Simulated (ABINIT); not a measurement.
# A GW chain in ABINIT: PbSe (Clausthalite), part 2 of 3

How does a plane-wave GW calculation on PbSe (Clausthalite) run from the first input to the gap?

ABINIT 10.8.3; PBE and many-body steps on it, plane waves. Known limits of the many-body steps: not at the basis limit; screening runs away on this mesh; bands may be inverted; screening head approximate; coarse k mesh.

So far. Step 2 (Ground state): The gap is direct, at (0.500, 0.000, 0.000).

**3. Bands along the symmetry lines**

Level of this step: DFT, PBE with spin-orbit coupling, plane waves, norm-conserving pseudopotentials (ABINIT).

The cheap functional maps the bands first; the places of the edges decide which points the dearer methods must see.

File run.abi:

```
acell 3*1.0 Angstrom
rprim 
  -0.000000000000 3.060650000000 3.060650000000
  3.060650000000 0.000000000000 3.060650000000
  3.060650000000 3.060650000000 -0.000000000000
ntypat 2
znucl 82 34
natom 2
typat 1 2
xred 
  0.000000000000 0.000000000000 0.000000000000
  0.500000000000 0.500000000000 0.500000000000
pp_dirpath "pseudos"
pseudos "Pb.upf, Se.upf"
ecut 48
nspinor 2
iscf -2
irdden 1
kptopt 0
nkpt 26
kpt 
  0.00000000 0.00000000 0.00000000
  0.12500000 0.00000000 0.12500000
  0.25000000 0.00000000 0.25000000
  0.37500000 0.00000000 0.37500000
  0.50000000 0.00000000 0.50000000
  0.53125000 0.06250000 0.53125000
  0.56250000 0.12500000 0.56250000
  0.59375000 0.18750000 0.59375000
  0.62500000 0.25000000 0.62500000
  0.37500000 0.37500000 0.75000000
  0.28125000 0.28125000 0.56250000
  0.18750000 0.18750000 0.37500000
  0.09375000 0.09375000 0.18750000
  0.00000000 0.00000000 0.00000000
  0.12500000 0.12500000 0.12500000
  0.25000000 0.25000000 0.25000000
  0.37500000 0.37500000 0.37500000
  0.50000000 0.50000000 0.50000000
  0.50000000 0.43750000 0.56250000
  0.50000000 0.37500000 0.62500000
  0.50000000 0.31250000 0.68750000
  0.50000000 0.25000000 0.75000000
  0.50000000 0.18750000 0.68750000
  0.50000000 0.12500000 0.62500000
  0.50000000 0.06250000 0.56250000
  0.50000000 0.00000000 0.50000000
istwfk *1
nband 62
nbdbuf 6
tolwfr 1e-08
nstep 40
prtwf 0
prtvol 0
indata_prefix "in"
outdata_prefix "out"
tmpdata_prefix "tmp"
```

On the command line:

```bash
> OMP_NUM_THREADS=1 mpirun -n 8 abinit run.abi > log
```

Numbers of over 12 decimals in the logs are rounded to 6 here.

Output:

```text
.Version 10.8.3 of ABINIT. v10.8.2 released Aug 2026.

 Symmetries : space group Fm -3 m (#225); Bravais cF (face-center cubic)
[... echo of the input left out ...]
== DATASET  1 ==================================================================
-   mpi_nproc: 8, omp_nthreads: 1 (-1 if OMP is not activated)

--- !DatasetInfo
iteration_state: {dtset: 1, }
dimensions: {natom: 2, nkpt: 26, mband: 62, nsppol: 1, nspinor: 2, nspden: 1, mpw: 6183, }
cutoff_energies: {ecut:  48.0, pawecutdg:  -1.0, }
electrons: {nelect:   4.60000000E+01, charge:   0.00000000E+00, occopt:   1.00000000E+00, tsmear:   1.00000000E-02, }

 Real(R)+Recip(G) space primitive vectors, cartesian coordinates (Bohr,Bohr^-1):
 R(1)=  0.0000000  5.7837903  5.7837903  G(1)= -0.0864485  0.0864485  0.0864485
 R(2)=  5.7837903  0.0000000  5.7837903  G(2)=  0.0864485 -0.0864485  0.0864485
 R(3)=  5.7837903  5.7837903  0.0000000  G(3)=  0.0864485  0.0864485 -0.0864485
 Unit cell volume ucvol=  3.8696136E+02 bohr^3
 Angles (23,13,12)=  6.00000000E+01  6.00000000E+01  6.00000000E+01 degrees

 getcut: wavevector=  0.0000  0.0000  0.0000  ngfft=  54  54  54
         ecut(hartree)=     48.000   => boxcut(ratio)=   2.11753

--- Pseudopotential description ------------------------------------------------
- Pb Generated using ONCVPSP code by D. R. Hamann
- 82.00000  22.00000  180507                  znucl, zion, pspdat
12 -101130 2 -1 1782                          pspcod,pspxc,lmax,lloc,mmax
     nproj     2     4     4     0
     spin-orbit psp
        nprojso     4     4     0
  pspatm : epsatm=   27.18792780
         --- l  ekb(1:nproj) -->
             0    2.117089   16.591505
             1    7.409904    1.294736    0.011676    0.003946
             2    3.444475    0.437989    0.001358    0.000148
  spin-orbit 1    1.483409   -0.533195    0.099372   -0.022495
  spin-orbit 2    0.179886   -0.057429    0.015711   -0.000831
 pspatm: atomic psp has been read  and splines computed

- Se Generated using ONCVPSP code by D. R. Hamann
- 34.00000  24.00000  180506                  znucl, zion, pspdat
12 -101130 2 -1 1214                          pspcod,pspxc,lmax,lloc,mmax
     nproj     2     2     2     0
     spin-orbit psp
        nprojso     4     3     0
  pspatm : epsatm=   25.40007005
         --- l  ekb(1:nproj) -->
             0   -2.824384    3.559754
             1   -7.178139   -2.429724
[...]
spin-orbit 1    0.229742    0.110085   -0.000668   -0.000080
  spin-orbit 2    0.019957    0.015212   -0.000061
 pspatm: atomic psp has been read  and splines computed

--------------------------------------------------------------------------------

================================================================================
 prteigrs : about to open file out_EIG
 Non-SCF case, kpt    1 (  0.00000  0.00000  0.00000), residuals and eigenvalues=
[...]
5.7328E-01  5.7328E-01
 Non-SCF case, kpt    2 (  0.12500  0.00000  0.12500), residuals and eigenvalues=
[...]
6.0232E-01  6.0253E-01
 Non-SCF case, kpt    3 (  0.25000  0.00000  0.25000), residuals and eigenvalues=
[...]
6.2588E-01  6.2588E-01
[...]
Non-SCF case, kpt   25 (  0.50000  0.06250  0.56250), residuals and eigenvalues=
[...]
7.2961E-01  7.3090E-01
 Non-SCF case, kpt   26 (  0.50000  0.00000  0.50000), residuals and eigenvalues=
[...]
7.3000E-01  7.3287E-01

--- !ResultsGS
iteration_state: {dtset: 1, }
comment   : Summary of ground state results
lattice_vectors:
- [ -0.0000000,   5.7837903,   5.7837903, ]
- [  5.7837903,   0.0000000,   5.7837903, ]
- [  5.7837903,   5.7837903,  -0.0000000, ]
lattice_lengths: [   8.17951,    8.17951,    8.17951, ]
lattice_angles: [ 60.000,  60.000,  60.000, ] # degrees, (23, 13, 12)
lattice_volume:   3.8696136E+02
convergence: {deltae:  0.000E+00, res2:  0.000E+00, residm:  9.987E-09, diffor:  0.000E+00, }
etotal    :  -5.48253043E+02
entropy   :   0.00000000E+00
fermie    :   2.56966165E-01
cartesian_stress_tensor: null
pressure_GPa: null
xred      :
- [  0.0000E+00,   0.0000E+00,   0.0000E+00, Pb]
- [  5.0000E-01,   5.0000E-01,   5.0000E-01, Se]
cartesian_forces: null
force_length_stats: {min: null, max: null, mean: null, }

 Integrated electronic density in atomic spheres:
 ------------------------------------------------
 Atom  Sphere_radius  Integrated_density
[...]
================================================================================

 ----iterations are completed or convergence reached----

 Mean square residual over all n,k,spin=   45.779E-10; max=  99.874E-10
 reduced coordinates (array xred) for    2 atoms
       0.000000000000      0.000000000000      0.000000000000
       0.500000000000      0.500000000000      0.500000000000

 cartesian coordinates (angstrom) at end:
    1      0.000000     0.000000     0.000000
    2      3.060650     3.060650     3.060650
 length scales=  1.889726125908  1.889726125908  1.889726125908 bohr
              =  1.000000000000  1.000000000000  1.000000000000 angstroms
 prteigrs : about to open file out_EIG
 Eigenvalues (hartree) for nkpt=  26  k points:
 kpt#   1, nband= 62, wtk=  1.00000, kpt=  0.0000  0.0000  0.0000 (reduced coord)
[...]
kpt#   2, nband= 62, wtk=  1.00000, kpt=  0.1250  0.0000  0.1250 (reduced coord)
[...]
kpt#   3, nband= 62, wtk=  1.00000, kpt=  0.2500  0.0000  0.2500 (reduced coord)
[...]
kpt#  25, nband= 62, wtk=  1.00000, kpt=  0.5000  0.0625  0.5625 (reduced coord)
[...]
0.68579    0.68579    0.71030    0.71031    0.72961    0.73090
 kpt#  26, nband= 62, wtk=  1.00000, kpt=  0.5000  0.0000  0.5000 (reduced coord)
[...]
0.07740    0.07740    0.13280    0.13280    0.15060    0.15060    0.40066    0.40066
   0.43035    0.43035    0.48913    0.48913    0.49165    0.49165    0.68049    0.68049
   0.69276    0.69276    0.72906    0.72925    0.73000    0.73287

== END DATASET(S) ==============================================================
================================================================================

 -outvars: echo values of variables after computation  --------
            nband          62
             nkpt          26
          spgroup         225
 [... the other variables as echoed above ...]

 Calculation completed.
```

Wall time 52 s (8 MPI ranks of AMD EPYC 9R45, shared host); peak memory 1 GiB; 7 min of CPU time.

This step gave:

* gap: 0.1720 eV
* k of the valence top: 0.5, 0.5, 0.5
* k of the conduction bottom: 0.5, 0.5, 0.5
* least direct gap: 0.1720 eV

The gap is 0.172 eV, as in the run before at this level.

The electronic bands at the labelled points (eV, zero at the top of the highest filled band):

| point | band 43 | band 44 | band 45 | band 46 | band 47 | band 48 | band 49 | band 50 |
| --- | --- | --- | --- | --- | --- | --- | --- | --- |
| Γ | -1.59 | -1.59 | -1.59 | -1.59 | 3.25 | 3.25 | 5.61 | 5.61 |
| halfway | -2.28 | -2.28 | -1.52 | -1.52 | 2.30 | 2.30 | 4.42 | 4.42 |
| X | -3.38 | -3.38 | -2.89 | -2.89 | 3.91 | 3.91 | 4.72 | 4.72 |
| halfway | -3.19 | -3.19 | -2.70 | -2.70 | 3.92 | 3.92 | 4.58 | 4.58 |
| U | -2.73 | -2.73 | -2.17 | -2.17 | 3.15 | 3.15 | 4.28 | 4.28 |
| jump to K | -2.73 | -2.73 | -2.17 | -2.17 | 3.15 | 3.15 | 4.28 | 4.28 |
| halfway | -1.29 | -1.29 | -0.29 | -0.29 | 0.98 | 0.98 | 2.52 | 2.52 |
| Γ | -1.59 | -1.59 | -1.59 | -1.59 | 3.25 | 3.25 | 5.61 | 5.61 |
| halfway | -1.46 | -1.46 | -0.88 | -0.88 | 1.64 | 1.64 | 3.04 | 3.04 |
| L | -1.27 | -1.27 | 0.00 | 0.00 | 0.17 | 0.17 | 1.57 | 1.57 |
| halfway | -2.76 | -2.76 | -0.70 | -0.70 | 1.35 | 1.35 | 3.49 | 3.49 |
| W | -4.02 | -4.02 | -0.68 | -0.68 | 1.86 | 1.86 | 5.00 | 5.00 |
| halfway | -3.49 | -3.49 | -2.10 | -2.10 | 3.59 | 3.59 | 4.38 | 4.38 |
| X | -3.38 | -3.38 | -2.89 | -2.89 | 3.91 | 3.91 | 4.72 | 4.72 |

**4. Empty states on the mesh, 4×4×4 mesh, 224 bands**

The sums over transitions need many empty states on a uniform mesh; this step solves for them.

File run.abi:

```
acell 3*1.0 Angstrom
rprim 
  -0.000000000000 3.060650000000 3.060650000000
  3.060650000000 0.000000000000 3.060650000000
  3.060650000000 3.060650000000 -0.000000000000
ntypat 2
znucl 82 34
natom 2
typat 1 2
xred 
  0.000000000000 0.000000000000 0.000000000000
  0.500000000000 0.500000000000 0.500000000000
pp_dirpath "pseudos"
pseudos "Pb.upf, Se.upf"
ecut 48
nspinor 2
ngkpt 4 4 4
nshiftk 1
shiftk 0 0 0
kptopt 1
chksymbreak 0
iscf -2
irdden 1
istwfk *1
nband 224
nbdbuf 20
tolwfr 1e-09
nstep 60
prtvol 0
indata_prefix "in"
outdata_prefix "out"
tmpdata_prefix "tmp"
```

Output:

```text
.Version 10.8.3 of ABINIT. v10.8.2 released Aug 2026.

 Symmetries : space group Fm -3 m (#225); Bravais cF (face-center cubic)
[... echo of the input left out ...]
== DATASET  1 ==================================================================
-   mpi_nproc: 8, omp_nthreads: 1 (-1 if OMP is not activated)

--- !DatasetInfo
iteration_state: {dtset: 1, }
dimensions: {natom: 2, nkpt: 8, mband: 224, nsppol: 1, nspinor: 2, nspden: 1, mpw: 6183, }
cutoff_energies: {ecut:  48.0, pawecutdg:  -1.0, }
electrons: {nelect:   4.60000000E+01, charge:   0.00000000E+00, occopt:   1.00000000E+00, tsmear:   1.00000000E-02, }

 Real(R)+Recip(G) space primitive vectors, cartesian coordinates (Bohr,Bohr^-1):
 R(1)=  0.0000000  5.7837903  5.7837903  G(1)= -0.0864485  0.0864485  0.0864485
 R(2)=  5.7837903  0.0000000  5.7837903  G(2)=  0.0864485 -0.0864485  0.0864485
 R(3)=  5.7837903  5.7837903  0.0000000  G(3)=  0.0864485  0.0864485 -0.0864485
 Unit cell volume ucvol=  3.8696136E+02 bohr^3
 Angles (23,13,12)=  6.00000000E+01  6.00000000E+01  6.00000000E+01 degrees

 getcut: wavevector=  0.0000  0.0000  0.0000  ngfft=  54  54  54
         ecut(hartree)=     48.000   => boxcut(ratio)=   2.11753

--- Pseudopotential description ------------------------------------------------
- Pb Generated using ONCVPSP code by D. R. Hamann
- 82.00000  22.00000  180507                  znucl, zion, pspdat
12 -101130 2 -1 1782                          pspcod,pspxc,lmax,lloc,mmax
     nproj     2     4     4     0
     spin-orbit psp
        nprojso     4     4     0
  pspatm : epsatm=   27.18792780
         --- l  ekb(1:nproj) -->
             0    2.117089   16.591505
             1    7.409904    1.294736    0.011676    0.003946
             2    3.444475    0.437989    0.001358    0.000148
  spin-orbit 1    1.483409   -0.533195    0.099372   -0.022495
  spin-orbit 2    0.179886   -0.057429    0.015711   -0.000831
 pspatm: atomic psp has been read  and splines computed

- Se Generated using ONCVPSP code by D. R. Hamann
- 34.00000  24.00000  180506                  znucl, zion, pspdat
12 -101130 2 -1 1214                          pspcod,pspxc,lmax,lloc,mmax
     nproj     2     2     2     0
     spin-orbit psp
        nprojso     4     3     0
  pspatm : epsatm=   25.40007005
         --- l  ekb(1:nproj) -->
             0   -2.824384    3.559754
             1   -7.178139   -2.429724
[...]
spin-orbit 1    0.229742    0.110085   -0.000668   -0.000080
  spin-orbit 2    0.019957    0.015212   -0.000061
 pspatm: atomic psp has been read  and splines computed

--------------------------------------------------------------------------------

================================================================================
 prteigrs : about to open file out_EIG
 Non-SCF case, kpt    1 (  0.00000  0.00000  0.00000), residuals and eigenvalues=
  3.31E-10  8.49E-10  1.08E-10  1.49E-10  1.27E-10  1.60E-10  1.40E-10  1.63E-10
  2.17E-10  9.48E-10  5.82E-10  9.57E-10  2.04E-10  3.04E-10  5.80E-10  8.20E-10
  1.16E-10  1.43E-10  1.17E-10  1.33E-10  1.02E-10  1.66E-10  8.76E-11  1.09E-10
[...]
-7.3713E+00 -7.3713E+00 -5.2937E+00 -5.2937E+00 -5.0779E+00 -5.0779E+00
 -5.0779E+00 -5.0779E+00 -4.8503E+00 -4.8503E+00 -3.3228E+00 -3.3228E+00
 -2.5022E+00 -2.5022E+00 -2.5022E+00 -2.5022E+00 -1.4998E+00 -1.4998E+00
[...]
2.7111E+00  2.7111E+00  2.7111E+00  2.7111E+00  2.7805E+00  2.7805E+00
  2.7836E+00  2.7836E+00  2.7836E+00  2.7836E+00  2.8245E+00  2.8247E+00
  2.8282E+00  2.8363E+00
 prteigrs : prtvol=0 or 1, do not print more k-points.

--- !ResultsGS
iteration_state: {dtset: 1, }
comment   : Summary of ground state results
lattice_vectors:
- [ -0.0000000,   5.7837903,   5.7837903, ]
- [  5.7837903,   0.0000000,   5.7837903, ]
- [  5.7837903,   5.7837903,  -0.0000000, ]
lattice_lengths: [   8.17951,    8.17951,    8.17951, ]
lattice_angles: [ 60.000,  60.000,  60.000, ] # degrees, (23, 13, 12)
lattice_volume:   3.8696136E+02
convergence: {deltae:  0.000E+00, res2:  0.000E+00, residm:  9.998E-10, diffor:  0.000E+00, }
etotal    :  -5.48253043E+02
entropy   :   0.00000000E+00
fermie    :   2.56966165E-01
cartesian_stress_tensor: null
pressure_GPa: null
xred      :
- [  0.0000E+00,   0.0000E+00,   0.0000E+00, Pb]
- [  5.0000E-01,   5.0000E-01,   5.0000E-01, Se]
cartesian_forces: null
force_length_stats: {min: null, max: null, mean: null, }

 Integrated electronic density in atomic spheres:
 ------------------------------------------------
 Atom  Sphere_radius  Integrated_density
[...]
================================================================================

 ----iterations are completed or convergence reached----

 Mean square residual over all n,k,spin=   39.847E-11; max=  99.979E-11
 reduced coordinates (array xred) for    2 atoms
       0.000000000000      0.000000000000      0.000000000000
       0.500000000000      0.500000000000      0.500000000000

 cartesian coordinates (angstrom) at end:
    1      0.000000     0.000000     0.000000
    2      3.060650     3.060650     3.060650
 length scales=  1.889726125908  1.889726125908  1.889726125908 bohr
              =  1.000000000000  1.000000000000  1.000000000000 angstroms
 prteigrs : about to open file out_EIG
 Eigenvalues (hartree) for nkpt=   8  k points:
 kpt#   1, nband=224, wtk=  0.01563, kpt=  0.0000  0.0000  0.0000 (reduced coord)
[...]
2.71106    2.71106    2.71106    2.71106    2.71106    2.71106    2.78045    2.78046
   2.78359    2.78360    2.78360    2.78362    2.82454    2.82472    2.82817    2.83635
 prteigrs : prtvol=0 or 1, do not print more k-points.

== END DATASET(S) ==============================================================
================================================================================

 -outvars: echo values of variables after computation  --------
            nband         224
             nkpt           8
          spgroup         225
 [... the other variables as echoed above ...]

 Calculation completed.
```

Run time: 1.8 min. Hardware: 8 MPI ranks; peak memory 1 GiB; 15 min of CPU time.

Numbers from this step:

| Property | Result |
| --- | --- |
| gap | 0.1717 eV |
| k of the valence top | 0.5, 0, 0 |
| k of the conduction bottom | 0.5, 0, 0 |
| least direct gap | 0.1717 eV |
| k points computed | 8 |
| lowest point of the top converged band, above the valence top | 62.5489 eV |

On this mesh the gap is 0.172 eV.

**5. Screening, 4×4×4 mesh, 204 bands, screening to 119.7 eV**

The RPA dielectric matrix is built and inverted for each q.

This step: RPA screening on PBE with spin-orbit coupling, plane waves, norm-conserving pseudopotentials.

Changes to run.abi since step 4:

```diff
@@ -21,10 +21,11 @@
 chksymbreak 0
-iscf -2
-irdden 1
 istwfk *1
-nband 224
-nbdbuf 20
-tolwfr 1e-09
-nstep 60
-prtvol 0
+occopt 1
+irdwfk 1
+optdriver 3
+nband 204
+ecuteps 4.4
+inclvkb 0
+awtr 1
+symchi 1
 indata_prefix "in"
```

Output:

```text
.Version 10.8.3 of ABINIT. v10.8.2 released Aug 2026.

 Symmetries : space group Fm -3 m (#225); Bravais cF (face-center cubic)
[... echo of the input left out ...]
== DATASET  1 ==================================================================
-   mpi_nproc: 8, omp_nthreads: 1 (-1 if OMP is not activated)

--- !DatasetInfo
iteration_state: {dtset: 1, }
dimensions: {natom: 2, nkpt: 8, mband: 204, nsppol: 1, nspinor: 2, nspden: 1, mpw: 6183, }
cutoff_energies: {ecut:  48.0, pawecutdg:  -1.0, }
electrons: {nelect:   4.60000000E+01, charge:   0.00000000E+00, occopt:   1.00000000E+00, tsmear:   1.00000000E-02, }

 SCREENING: Calculation of the susceptibility and dielectric matrices

 Based on a program developped by R.W. Godby, V. Olevano, G. Onida, and L. Reining.
 Incorporated in ABINIT by V. Olevano, G.-M. Rignanese, and M. Torrent.
.Using double precision arithmetic ; gwpc =  8

[... cell and pseudopotentials left out ...]
--------------------------------------------------------------------------------

 ==== K-mesh for the wavefunctions ====
 Number of points in the irreducible wedge :     8
[... list of points left out ...]
 Together with 48 symmetry operations and time-reversal symmetry
 yields    64 points in the full Brillouin Zone.

 ==== Q-mesh for the screening function ====
 Number of points in the irreducible wedge :     8
[... list of points left out ...]
 Together with 48 symmetry operations and time-reversal symmetry
 yields    64 points in the full Brillouin Zone.

 setmesh: FFT mesh size selected  =    36x   36x   36
          total number of points  =        46656

 vcoul_init : cutoff-mode = AUXILIARY_FUNCTION
 q-points for optical limit:   1
     1)      0.000010    0.000020    0.000030

- screening: taking advantage of time-reversal symmetry
- Maximum band index for partially occupied states nbvw = 46
- Remaining bands to be divided among processors   nbcw = 158
- Number of bands treated by each node ~19

 Number of electrons calculated from density =   46.0000; Expected =   46.0000
 average of density, n =  0.118875
 r_s =    1.2617
 omega_plasma =   33.2584 [eV]

 calculating chi0 at frequencies [eV] :
  1    0.000000E+00    0.000000E+00
  2    0.000000E+00    3.325835E+01

--------------------------------------------------------------------------------
  q-point number  1        q = ( 0.000000, 0.000000, 0.000000) [r.l.u.]
--------------------------------------------------------------------------------
[... chi0 elements left out ...]
 For q-point:  0.000010 0.000020 0.000030
  dielectric constant =   1.36678E+03
  dielectric constant without local fields =   1.44239E+03

  Average fulfillment of the sum rule on Im[epsilon] for q-point    1 :     46.83  [%]
[... wings left out ...]
  q-point number  2        q = ( 0.250000, 0.000000, 0.000000) [r.l.u.]
--------------------------------------------------------------------------------
[... chi0 elements left out ...]
  Average fulfillment of the sum rule on Im[epsilon] for q-point    2 :     58.63  [%]

 [... 6 further q-points ...]
```

Run time: 2.3 min. Hardware: 8 MPI ranks; peak memory 7.6 GiB.

This step gave:

| Property | Result |
| --- | --- |
| ε∞ with local fields, on this mesh, along the program's q direction | 1367 |
| the same without local fields | 1442 |
| plasma frequency | 33.26 eV |
| plane waves in the screening matrix | 169 |

Local fields lower ε∞ by 5 %. The value itself is an artefact of the mesh, where one narrow direct gap carries too much weight.

(Continued in part 3 of 3.)

[Paths, hosts, dates, memory and timing lines, banners, echoed tables and standing remarks are left out of the program output.]

[Logs are printed without paths, hosts, clocks, repeated set-up lines and the standing remarks that a program may print on its own settings, such as how far it seeks lower states.]

[Runs of the session that timed out or met a known fault of the program may be left out.]

[Hosts, paths, dates, database ids (printed as entryN), source tags and the programs' standing remarks are cut or masked in the printed files.]

[G0W0 gaps are taken among the corrected bands and points alone; a level outside them can change the order at an edge.]

[Where the unnamed code stands beside ABINIT at settings called matched, ABINIT's density can come from a denser mesh and the files from another edition; pairs whose starting gaps differed by over 0.03 eV were left out, so agreement reads better than it is.]
